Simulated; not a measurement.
# SiC (F-43m): Mg_i (void), q = 0, part 2 of 2

How does the lattice of SiC (F-43m) respond to Mg_i (void) at charge 0, and which states lie at the filling edge? The model is a cell of 54 host atoms with 1 Mg put in.

Plane-wave PAW DFT, r2SCAN; relaxation and single points of a defect supercell.

So far: Set-up; Geometry, r2SCAN.

## 2. Geometry, r2SCAN (continued)

Level of this step: plane-wave PAW DFT, r2SCAN; relaxation of all atoms of a defect supercell; PAW set soft_1.

The steps of the relaxation:

| step | energy less that of the first step (eV) | largest force component (eV/Å) |
| --- | --- | --- |
| 1 | 0.0000 | 10.3341 |
| 2 | -7.3562 | 3.5006 |
| 3 | -8.4983 | 0.1909 |
| 4 | -8.5063 | 0.0581 |
| 5 | -8.5071 | 0.0395 |
| 6 | -8.5049 | 0.1244 |
| 7 | -8.5076 | 0.0204 |
| 8 | -8.5077 | 0.0042 |

Relaxation step 6 was tried and not accepted.

The atoms that moved most (Å, from the sites as typed, ahead of the random displacement, the mean shift of all atoms taken out):

| atom | dx | dy | dz | length |
| --- | --- | --- | --- | --- |
| Si25 | 0.145 | 0.145 | 0.145 | 0.251 |
| Si29 | -0.141 | -0.141 | 0.151 | 0.250 |
| Si19 | -0.141 | 0.151 | -0.141 | 0.250 |
| Si7 | 0.151 | -0.141 | -0.141 | 0.250 |
| C28 | -0.066 | -0.066 | 0.065 | 0.114 |
| C44 | 0.065 | -0.066 | -0.066 | 0.114 |
| C32 | -0.066 | 0.065 | -0.066 | 0.114 |
| C26 | 0.065 | 0.065 | 0.065 | 0.112 |

The largest force component ends at 0.0042 eV/Å, within the tolerance of 0.02 eV/Å. The energy fell by 8.51 eV, counted from the randomly displaced start.

Neighbours of Mg55 at the end:

| atom | distance (Å) |
| --- | --- |
| Si19 | 2.136 |
| Si29 | 2.136 |
| Si7 | 2.136 |
| Si25 | 2.138 |
| C24 | 2.169 |
| C12 | 2.170 |
| C2 | 2.170 |
| C20 | 2.171 |
| C30 | 2.171 |
| C8 | 2.171 |

## 3. Single point

This run also reports how far each state near the gap is spread, and the spin density at the nuclei.

The input, q0_M2.point/input.yaml:

```yaml
crystal:
  checkpoint: "../q0_M2.relax.run"
  host: checkpoint
basis:
  ecutwfc: 500
  xc_grid: 2
hamiltonian:
  xc: r2scan
  pseudopotentials: { kind: paw, paw: { folder: soft_1 } }
kpoints:
  mp_grid: { grid: [2, 2, 2], shift: [0.5, 0.5, 0.5] }
magnetization:
  spin_polarized: true
  initial_magnetization: 2
  spin_locking: { lock_magnetization: hard }
scf:
  occupations: { method: fixed }
  max_iter: 80
output:
  forces: true
  eigenvalues: true
  charged_corrections:
    epsilon: 7.06
    static_epsilon: 10.43
    defect_position: [0.25, 0.25, 0.916667]
  eigenstates: { localisation: true }
  populations: true
  efg: {}
  band_densities: [{ bands: [v1, v1] }, { bands: [c1, c1] }]
  write_density: true
  write_potential: true
  volumetric_format: npy
checkpoint:
  read: "../q0_M2.relax.run"
  write: "../q0_M2.point.run"
  compress: false
  write_wavefunctions: false
  write_every: 100000
```

On the command line:

```console
$ dft run input.yaml --threads 4 --pin off --max-ram 7536MiB --backend cpu --events-out ev --progress --plain --runs-dir out
```

Numbers of over 12 decimals in the logs are rounded to 6 here.

The log of the run:

```text
[...]
crystal.checkpoint: the structure is that of <dir>, a `relax` run, at its step 8: its result, under r2scan at a charge of 0 e; 55 atoms read, 0 with a starting moment; crystal.structure_sha256 for this input is
[...]
Crystal: 55 atoms, lattice volume = 558.142 Å³
Basis set: ecut = 500 eV, 14163 PW (Γ), exchange–correlation on 144×144×144 points (8 copies of the dense FFT grid, shifted against one another)
Bands: 169, of which v1, the nominal top of the filled ones, is band 113 counted from 1 (112 counted from 0)
Symmetry: 1 space group operations
[...]
k-points: 4 of 8 (time reversal used)
[...]
Stability of the state it starts from, as read at its close in the collinear treatment: not read, because the mixer in use, unlike msr1, does not test its closes by its own steps (another_mixer); its run was given moments
Starting moments: Σ|m| = 2 μB on 55 of 55 sites; this step starts from the density that it was given
[...]
SCF iter   1: F=—  HF=-25982.858073 eV  |F-HF|=—  |Δ(HF+E_count)|=         —  Δρ=5.04e-7 (↑4.97e-7 ↓5.04e-7)  dr2=4.20e-9  dr2_τ=2.11e-11  dr2_m=6.58e-12  M=2.000 μB ∫|m|=2.044 μB  β_m=1.20  ethr=5.90e-12  ⟨swp⟩=3.5  Hψ=3171  notcnv=0
[...]
SCF iter   2: F=-25982.858073 eV  HF=-25982.858073 eV  |F-HF|=1.15e-9  |Δ(HF+E_count)|=  9.17e-10  Δρ=3.80e-7 (↑3.80e-7 ↓3.78e-7)  dr2=2.37e-9  dr2_τ=1.18e-11  dr2_m=4.70e-13  M=2.000 μB ∫|m|=2.044 μB  ethr=1.86e-12  ⟨swp⟩=6.6  Hψ=5714  notcnv=0
SCF 1 converged in 2 iterations: F = -25982.858073 eV  dr2 = 2.37e-9
[...]
this state was not tested for a lower state beside it, because the mixer in use, unlike msr1, does not test its closes by its own steps (another_mixer; see scf.mixing.algorithm and scf.lower_state_search)
SCF converged after 2 iterations
Magnetization: 2.0000 μB (114.0000 up, 112.0000 down)
Absolute magnetization: 2.0472 μB (∫|ρ↑−ρ↓|, with the PAW one-centre terms)
[...]
Per-site moments (μB) at R_I (Å): [(0.00737604, 0.774185), (0.00691621, 0.783165), (0.00716289, 0.775181), [... 52 left out ...]
Free energy (F): -25982.858073 eV
[...]
Internal energy: -25982.858073 eV  (E = F + TS)
E sigma→0 (E₀):  -25982.858073 eV
Fermi energy:    12.302484 (↑ 12.759847, ↓ 9.548932) eV
[...]
--- Forces (eV/Å), atoms counted from 1 ---
  atom   1  Si     0.00021643    -0.00044771    -0.00157746
  atom   2  C      0.00006494     0.00131323    -0.00047013
  [... 4 atoms left out ...]
  atom   7  Si     0.00174921    -0.00247330     0.00074681
  atom   8  C     -0.00104869     0.00096122    -0.00056241
  [... 3 atoms left out ...]
  atom  12  C     -0.00030002     0.00128049    -0.00053384
  [... 6 atoms left out ...]
  atom  19  Si    -0.00177813     0.00061901     0.00062746
  atom  20  C     -0.00000794     0.00042246    -0.00065307
  [... 3 atoms left out ...]
  atom  24  C      0.00062504     0.00082781    -0.00041745
  atom  25  Si    -0.00008550    -0.00328113    -0.00079950
  [... 3 atoms left out ...]
  atom  29  Si    -0.00076569    -0.00149596    -0.00056940
  [... 25 atoms left out ...]
  atom  55  Mg    -0.00050696    -0.00417225    -0.00109445
  max |Σ_I F_I| component: 7.28e-3 eV/Å
--- PAW observables at the nuclei: V_zz in 10²¹ V/m², potentials from the cell's mean, atoms counted from 1 ---
  [... 2 lines on atoms farther from the defect left out ...]
  atom   2  C  V_zz =    +1.098742   η = 0.2400   by run symmetry: allowed
            electrostatic potential = -418.386968 V   contact ρ = 865.777349 e/Å³   contact ρ_s (e/Å³): all electrons +0.312526, valence +0.294363
  [... 8 lines on atoms farther from the defect left out ...]
  atom   7  Si V_zz =    -6.548980   η = 0.0098   by run symmetry: allowed
[...]
atom   8  C  V_zz =    +1.152625   η = 0.2273   by run symmetry: allowed
[...]
atom  12  C  V_zz =    +1.099100   η = 0.2405   by run symmetry: allowed
[...]
atom  19  Si V_zz =    -6.551191   η = 0.0097   by run symmetry: allowed
[...]
atom  20  C  V_zz =    +1.152717   η = 0.2264   by run symmetry: allowed
[...]
atom  24  C  V_zz =    +1.099512   η = 0.2400   by run symmetry: allowed
[...]
atom  25  Si V_zz =    -6.264493   η = 0.0007   by run symmetry: allowed
[...]
atom  29  Si V_zz =    -6.550084   η = 0.0094   by run symmetry: allowed
[...]
atom  55  Mg V_zz =    +0.088920   η = 0.0122   by run symmetry: allowed
[...]
--- Band table (eV; the first three rows and the last of 8) ---
[...]
[... further k-points left out ...]
--- Löwdin populations: 55 sites ---
  site symbol       q [e]    m [muB]
     0     Si      2.9674     0.0393
     1      C      5.0282     0.0188
  [... 4 atoms left out ...]
     6     Si      3.1164     0.0853
     7      C      5.0281     0.0189
  [... 3 atoms left out ...]
    11      C      5.0283     0.0188
  [... 6 atoms left out ...]
    18     Si      3.1165     0.0854
    19      C      5.0281     0.0189
  [... 3 atoms left out ...]
    23      C      5.0283     0.0189
    24     Si      3.1197     0.0986
  [... 3 atoms left out ...]
    28     Si      3.1164     0.0853
  [... 25 atoms left out ...]
    54     Mg      8.2528     0.0048
  spilling = 0.011288 (of n_electrons = 226.000000)
--- Band densities, each state counted as filled ---
  window                                       electrons  max residual (eV)  cut levels
  bands: [v1, v1]                    1.000000 + 1.000000             1.3e-5           2
  bands: [c1, c1]                    1.000000 + 1.000000             1.3e-5           2
```

It took 63 s on 4 threads of Arm Neoverse V1, shared host; peak memory 2.8 GiB.

From eigenstates.tsv, first k-point; energies on the run's zero. The participation number counts the atoms that a state is spread over, of 55; bands count from 0.

| spin | band | energy (eV) | occupation | participation | largest share on | share |
| --- | --- | --- | --- | --- | --- | --- |
| down | 106 | 8.815 | 1.00 | 36.1 | C10 | 0.04 |
| down | 107 | 8.909 | 1.00 | 36.9 | C6 | 0.05 |
| down | 108 | 9.000 | 1.00 | 41.1 | C6 | 0.04 |
| down | 109 | 9.000 | 1.00 | 41.1 | C6 | 0.04 |
| down | 110 | 9.549 | 1.00 | 38.1 | C18 | 0.04 |
| down | 111 | 9.549 | 1.00 | 38.1 | C4 | 0.04 |
| down | 112 | 12.381 | 0.00 | 47.6 | Si19 | 0.04 |
| down | 113 | 12.381 | 0.00 | 47.6 | Si7 | 0.04 |
| down | 114 | 12.617 | 0.00 | 49.6 | Si27 | 0.03 |
| down | 115 | 13.106 | 0.00 | 42.9 | Si7 | 0.05 |
| down | 116 | 13.106 | 0.00 | 42.9 | Si19 | 0.05 |
| up | 108 | 8.976 | 1.00 | 41.1 | C6 | 0.04 |
| up | 109 | 8.976 | 1.00 | 41.1 | C6 | 0.04 |
| up | 110 | 9.523 | 1.00 | 38.1 | C18 | 0.04 |
| up | 111 | 9.523 | 1.00 | 38.1 | C4 | 0.04 |
| up | 112 | 12.117 | 1.00 | 46.3 | Si19 | 0.04 |
| up | 113 | 12.117 | 1.00 | 46.3 | Si7 | 0.05 |
| up | 114 | 12.465 | 0.00 | 49.3 | Si27 | 0.03 |
| up | 115 | 12.888 | 0.00 | 40.8 | Si7 | 0.05 |
| up | 116 | 12.888 | 0.00 | 40.8 | Si19 | 0.05 |
| up | 117 | 13.131 | 0.00 | 50.7 | Si25 | 0.03 |
| up | 118 | 13.410 | 0.00 | 40.5 | Si25 | 0.06 |

Under r2SCAN at the first k-point of a 2×2×2 shifted mesh, the highest filled state is spin up, spread over 46 of 55 atoms, and the lowest empty one, 0.26 eV above it, is spin down, spread over 48 of 55 atoms.

Valence electrons by atom (Löwdin), nearest atoms first, with the excess over far atoms of the same element, which can also hold differences between inequivalent host sites (the log counts sites from 0):

| atom | distance from the centre (Å) | electrons | excess |
| --- | --- | --- | --- |
| Mg55 | 0.01 | 8.253 | - |
| Si19 | 2.13 | 3.116 | 0.173 |
| Si7 | 2.13 | 3.116 | 0.173 |
| Si25 | 2.14 | 3.120 | 0.176 |
| Si29 | 2.15 | 3.116 | 0.173 |
| C2 | 2.16 | 5.028 | 0.048 |
| C20 | 2.17 | 5.028 | 0.048 |
| C24 | 2.17 | 5.028 | 0.049 |

The atoms' spheres hold 0.39 of the 2 μB, none over 0.02 μB.

Contact couplings A = (2/3) μ0 ge μB gN μN ρs / (2S h), for each element's most abundant magnetic isotope:

| atom | isotope | distance from the centre (Å) | contact spin density (e/Å³) | A (MHz) |
| --- | --- | --- | --- | --- |
| C20 | 13C | 2.17 | 0.323 | 26.9 |
| C8 | 13C | 2.17 | 0.323 | 26.9 |
| C30 | 13C | 2.18 | 0.323 | 26.9 |
| C24 | 13C | 2.17 | 0.313 | 26.1 |
| C12 | 13C | 2.18 | 0.313 | 26.0 |
| C2 | 13C | 2.16 | 0.313 | 26.0 |
| C28 | 13C | 3.90 | 0.280 | 23.3 |
| C44 | 13C | 3.88 | 0.280 | 23.3 |
| C32 | 13C | 3.88 | 0.279 | 23.3 |
| C38 | 13C | 4.86 | 0.278 | 23.2 |

Spin density in the ac plane at fractional y = 0.250, through the centre, with atoms of Mg within 0.45 Å of it.

Ten even steps from '_' (-0.05 × 1e-2 e/Å³) to '@' (2.05 × 1e-2 e/Å³), each cell a mean:
```
==........______..__..==%%@@%%##++--..__..--==**####
++::......__....______::++##%%##++==::__..::==++##**
==::____________________::==****++--..____..::==****
==::______________________..--====--..______..--==++
==..__________......________..::----..________..--==
::..__________......____________..::..__________..::
____........::....__..::::::::....____..............
..__::--========--__..==**++====--::__::----::::--::
::..::==++++**##**--..++%%@@##**++==....--------====
--....::==++**####++::--##@@@@%%**==::__..::----====
::..____::--++++++==::..--**%%%%##==::____..::------
::..______..--====--..__..::==****++::______..::----
--..________..::::::..______..--++++::________..::--
::..__________......__________..::--..__________..::
....______......____..::::..........____............
..__..::::::----::__..--==--------::__..--====------
--....--====++++==::..--++++======--....==********++
==..__::==++####**--....--==++++==--::..::++##%%%%**
==::____::++##%%##++::__..--==++==--::____::**%%@@##
++::______--**@@@@**--____..--==++==::..__..--##@@@@
**::______..--**@@##--..____..--====--..____..==##@@
==::________..::====--::..____..::--::..____..::--==
____________________..--==--::........____..::----..
..__......____..____..++%%##**==--..____..::--++**==
```
Columns run along a (9.2 Å), rows up along c (9.2 Å). Atoms in or near the plane, at fractional coordinates: Mg at (0.25, 0.92).

Valence density in the ac plane at fractional y = 0.250, through the centre, with atoms of Mg within 0.45 Å of it. It is the smooth field of the valence electrons, not physical close to the nuclei.

Ten steps, logarithmic in the rise over the least value, from '_' (0 e/Å³) to '@' (23 e/Å³), each cell a mean:
```
..::....::**##==....::....________........________..
__......::##@@%%==......____________......__________
__________==%%@@**..________________________________
____________--++==..________________________________
..__________........____________....____________....
......______..........________..........________....
::::....______..::::::..______....::::....______....
::::....______....::::....______..::::::..________..
........________....::....________........__________
__......__________........__________......__________
______________________..____________________________
____________________________________________________
..____________......____________......__________....
......______..........________..........________....
::::....____....::::::..______....::::....______....
::::....______....::::....______..::::::..________..
........________..........________........________..
__......__________......____________......__________
____________________________________________________
____________________________________________________
..____________......____________....____________....
......______............______..........______......
::::....____....::::::....____....::::....______..::
::::::..........::::::....______..::::::..______....
```
Columns run along a (9.2 Å), rows up along c (9.2 Å). Atoms in or near the plane, at fractional coordinates: Mg at (0.25, 0.92).

Electrostatic potential energy in the ac plane at fractional y = 0.250, through the centre, with atoms of Mg within 0.45 Å of it. With pseudopotentials it is smooth inside the atoms' cores, unlike the true potential.

Ten even steps from '_' (-22 eV) to '@' (13 eV), each cell a mean:
```
****##**::____..++******##%%@@@@%%**----**%%@@@@@@##
%%%%%%##--______..##%%%%%%@@@@@@@@%%######%%@@@@@@@@
@@@@@@@@##..______++%%@@@@@@@@@@@@@@@@@@@@@@@@@@@@@@
@@@@@@@@@@##--__..++%%@@@@@@@@@@@@@@@@@@@@@@@@@@@@@@
%%@@@@@@@@@@##****##%%@@@@@@@@%%##%%%%@@@@@@@@@@%%##
==**%%@@@@@@%%##**##%%@@@@@@@@%%++==++%%@@@@@@@@##==
__..**%%@@@@@@##++==**%%@@@@@@%%==..__==%%@@@@@@##--
..__--##@@@@@@%%++::::**%%@@@@@@**::__..**%%@@@@%%++
++--==##%%@@@@%%##==::==##@@@@@@%%**----**%%@@@@@@%%
%%####%%@@@@@@@@%%##++**##%%@@@@@@%%######%%@@@@@@@@
@@@@@@@@@@@@@@@@@@@@%%%%%%@@@@@@@@@@@@@@@@@@@@@@@@@@
@@@@@@@@@@@@@@@@@@@@@@@@@@@@@@@@@@@@@@@@@@@@@@@@@@@@
%%@@@@@@@@@@%%%%##%%@@@@@@@@@@%%####%%@@@@@@@@@@%%##
==**%%@@@@@@%%**====##@@@@@@@@%%++--++##@@@@@@@@##==
__..++%%@@@@%%++..__--##@@@@@@%%==____==##@@@@@@##--
..__--##@@@@@@##--____++%%@@@@@@**::__..**%%@@@@%%++
++--==##%%@@@@%%##==--++##@@@@@@%%**----**%%@@@@@@%%
%%####%%@@@@@@@@@@%%####%%@@@@@@@@%%%%####%%@@@@@@@@
@@@@@@@@@@@@@@@@@@@@@@@@@@@@@@@@@@@@@@@@@@@@@@@@@@@@
@@@@@@@@@@@@@@@@%%@@@@@@@@@@@@@@@@@@@@@@@@@@@@@@%%@@
%%@@@@@@@@@@@@%%####%%@@@@@@@@%%%%%%%%@@@@@@@@%%####
++##@@@@@@@@@@##++==++%%@@@@@@%%++==++%%@@@@@@%%++==
..++##%%%%%%%%##++..::++%%@@@@%%==____==%%@@@@%%++::
::--**##++--++****--::==##@@@@%%**..__..**%%@@@@##==
```
Columns run along a (9.2 Å; values clipped at the 3rd and 97th percentile), rows up along c (9.2 Å). Atoms in or near the plane, at fractional coordinates: Mg at (0.25, 0.92).

From the caveats of place-levels on the r2SCAN run of this state at a 2×2×2 shifted mesh, each cut to its opening words:

- charge 0 (2 μB): its alignment with the host at atomic sites is doubtful: the mean over the far sites moves by -0.1934 eV from their farther parts to their nearer, more than [...]
- charge 0 (2 μB): its moments are held at its close (magnetization.spin_locking), by a field of 0.457 eV a Bohr magneton, and its energy and levels are of the state that this [...]
- charge 0 (2 μB): filled levels lie above empty ones at the fixed electron count
- charge 0 (2 μB): flagged: stability check not made

## 4. What came out

```
charge                                                                 : 0
total moment                                                           : 2.00 μB, locked in the input
energy over the lowest state of this charge, uncorrected               : 0.76 eV
energy gained in the first finished relaxation of this state as set up : 8.51 eV, from the start as set up
largest displacement from the places given at the start                : 0.25 Å
neighbours of Mg55                                                     : Si 2.14, Si 2.14, Si 2.14, Si 2.14, C 2.17, C 2.17, C 2.17, C 2.17, C 2.17, C 2.17 Å
highest filled state at the first k-point                              : spin up, spread over 46 of 55 atoms
lowest empty state at the first k-point                                : 0.26 eV above it, spin down, spread over 48 of 55 atoms
```

**Reading.** At charge 0 the cell relaxes by 8.51 eV from its start (a figure that depends in part on that start) in its first finished relaxation; after the last one (r2SCAN) atoms stand up to 0.25 Å from the places given at the start; at the first k-point the highest filled state is spread over 46 of 55 atoms and the lowest empty one lies 0.26 eV above it. place-levels (r2SCAN) holds charge 0 at 0 μB (lowest) and 2 μB (0.76 eV over the lowest), and puts (+1/0) at 1.77 eV (with band filling) above the valence top, with a gap of 1.71 eV. Another run of this charge, with another spin or start, lies 0.76 eV lower under r2SCAN at a 2×2×2 shifted mesh, so this is not the ground state. The energy fell by 8.508 eV from the randomly displaced start; against the sites as typed, Si25 ends farthest off, by 0.25 Å, once the mean shift is taken out. Under r2SCAN the spin or a carrier reads as spread out; as far as it is, those hyperfine couplings shrink as the cell grows and aren't those of a centre alone. Limits: r2SCAN makes the gap too small and tends to spread out bound carriers.

[Logs are printed without paths, hosts, clocks, repeated set-up lines and the standing remarks that a program may print on its own settings, such as how far it seeks lower states.]

[Hosts, paths, dates, database ids (printed as entryN), source tags and the programs' standing remarks are cut or masked in the printed files.]

[A defect's name tells the site on which it was built; relaxed atoms can leave that site.]

[For some hosts the program warned that the k-mesh of the response run may be too coarse for force constants and the static dielectric constant; such warnings are not shown here.]
